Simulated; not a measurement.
## TaN (P-6m2): optical mode 2 A2'' against strain, fitted and tested on a withheld row

System: TaN (P-6m2), 1 N and 1 Ta in the cell. From the study “TaN (P-6m2) under uniaxial strain along c”.

Method: DFT LDA, scalar-relativistic, plane waves, PAW; PAW set soft_1. Settings shared by all rows: cutoff 420 eV. These are harmonic frequencies at zero temperature: anharmonic shifts, linewidths and thermal expansion are left out. Spin-orbit coupling is left out, which can matter for the heavy elements here. The PAW files were made for PBE; the program adapts parts of them to the functional of the run, but their partial waves stay those of PBE, an approximation that was not tested in this session. Only the zone centre was solved, so an instability at another wavevector cannot show here.

Optical modes are counted from below at rest and tracked from member to member by their patterns, and modes that stay within 0.3 cm⁻¹ of each other stand once; labels, where given, are those at rest; the edges not held and the atoms are relaxed in each cell; all runs use 18×18×16 k points and Methfessel-Paxton smearing of 0.2 eV.

Computed values, one withheld:

| strain (%) | optical mode 2 A2'' (cm⁻¹) |
| --- | --- |
| -4 | 623.6 |
| -3 | 611.2 |
| -2 | 597.8 |
| -1 | 583.3 |
| 0 | 567.9 |
| 1 | 551.6 |
| 2 | 534.3 |
| 3 | 515.9 |
| 4 | ? |

**Question.** Choose a law, fit it, and give the withheld optical mode 2 A2'' (strain = 4 %).

**Law.** A mode that keeps its pattern shifts smoothly with strain, linearly at first; a cubic holds the slope and its change. In symbols, ω = c0 + c1 x + c2 x² + c3 x³, x in %, with optical mode 2 A2'' in cm⁻¹.

**Fit.** Least squares on 8 rows gives c0 = 567.951, c1 = -15.879, c2 = -0.48853 and c3 = 5.0505e-4.

| strain (%) | computed | fit | computed − fit |
| --- | --- | --- | --- |
| -4 | 623.6 | 623.62 | -0.02 |
| -3 | 611.2 | 611.18 | 0.02 |
| -2 | 597.8 | 597.75 | 0.05 |
| -1 | 583.3 | 583.34 | -0.04 |
| 0 | 567.9 | 567.95 | -0.05 |
| 1 | 551.6 | 551.58 | 0.02 |
| 2 | 534.3 | 534.24 | 0.06 |
| 3 | 515.9 | 515.93 | -0.03 |

At zero strain the mode shifts by -15.9 cm⁻¹, or -2.8 %, for each percent of strain.

**Prediction.** At strain = 4 % the law predicts 496.65 cm⁻¹. The computed value is 496.4 cm⁻¹, 0.25 below the prediction (0.1 % of it). The row lies beyond the fitted rows, so this is an extrapolation. The miss is 6.5 times the rms residual of the fit, 0.04.

Measured cost of this study's runs, whether or not they are used above (LDA, TaN, 2 atoms, cutoff 420 eV), all on 4 threads of Arm Neoverse V2, shared host:

| run | k-mesh | runs | wall time |
| --- | --- | --- | --- |
| cell relaxation | 9×9×8 | 1 | 2.5 s |
| cell relaxation | 18×18×14 | 1 | 7.4 s |
| cell relaxation | 18×18×16 | 9 | 7.8 to 32 s each |
| DFPT phonons | 18×18×16 | 9 | 19 to 20 s each |

[Hosts, paths, dates, database ids (printed as entryN), source tags and the programs' standing remarks are cut or masked in the printed files.]
